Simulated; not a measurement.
# GaN (F-43m): optical mode 1 T2, doublet against strain, fitted and tested on a withheld row

System: GaN (F-43m), 1 N and 1 Ga in the cell. From the study “GaN (F-43m): modes against uniaxial strain along [001]”.

Method: DFT LDA, scalar-relativistic, plane waves, PAW; PAW set soft_1. Settings shared by all rows: cutoff 420 eV. With the field response the log warns that the k mesh is coarse for the force constants too, so the frequencies are to be taken as unconverged. These are harmonic frequencies at zero temperature: anharmonic shifts, linewidths and thermal expansion are left out. The PAW files were made for PBE; the program adapts parts of them to the functional of the run, but their partial waves stay those of PBE, an approximation that was not tested in this session. Only the zone centre was solved, so an instability at another wavevector cannot show here.

Without the LO-TO term; optical modes are counted from below at rest and tracked from member to member by their patterns, and modes that stay within 0.3 cm⁻¹ of each other stand once; labels, where given, are those at rest; the edges not held and the atoms are relaxed in each cell.

The table, with one value held back:

| strain (%) | optical mode 1 T2, doublet (cm⁻¹) |
| --- | --- |
| -4 | 565.86 |
| -3 | 562.95 |
| -2 | 559.75 |
| -1 | 556.28 |
| 0 | 552.51 |
| 1 | ? |
| 2 | 544.21 |
| 3 | 539.70 |
| 4 | 534.95 |

Choose a law, fit it, and give the withheld optical mode 1 T2, doublet (strain = 1 %).

**Law.** A mode that keeps its pattern shifts smoothly with strain, linearly at first; a cubic holds the slope and its change. In symbols, ω = c0 + c1 x + c2 x² + c3 x³, x in %, with optical mode 1 T2, doublet in cm⁻¹.

**Fit.** Least squares on 8 rows gives c0 = 552.512, c1 = -3.8923, c2 = -0.13174 and c3 = 0.0018071.

| strain (%) | computed | fit | computed − fit |
| --- | --- | --- | --- |
| -4 | 565.86 | 565.858 | 0.002 |
| -3 | 562.95 | 562.954 | -0.004 |
| -2 | 559.75 | 559.755 | -0.005 |
| -1 | 556.28 | 556.271 | 0.009 |
| 0 | 552.51 | 552.512 | -0.002 |
| 2 | 544.21 | 544.215 | -0.005 |
| 3 | 539.70 | 539.698 | 0.002 |
| 4 | 534.95 | 534.951 | -0.001 |

At zero strain the mode shifts by -3.89 cm⁻¹, or -0.704 %, for each percent of strain.

**Prediction.** At strain = 1 % the law predicts 548.490 cm⁻¹. The computed value is 548.49 cm⁻¹, within one unit of its last digit of the prediction. The row lies between fitted rows, so this is an interpolation. The miss is of the size of the rounding of the printed values.

Wall times in the study that this comes from, which may hold more runs than are used here (LDA, GaN, 2 atoms, cutoff 420 eV), all on 4 threads of Arm Neoverse V1, shared host:

| run | k-mesh | runs | wall time |
| --- | --- | --- | --- |
| cell relaxation | 10×10×10 | 1 | 4.2 s |
| cell relaxation | 12×12×12 | 9 | 1.7 to 8.7 s each |
| DFPT phonons | 12×12×12 | 9 | 22 to 76 s each |

[Hosts, paths, dates, database ids (printed as entryN), source tags and the programs' standing remarks are cut or masked in the printed files.]
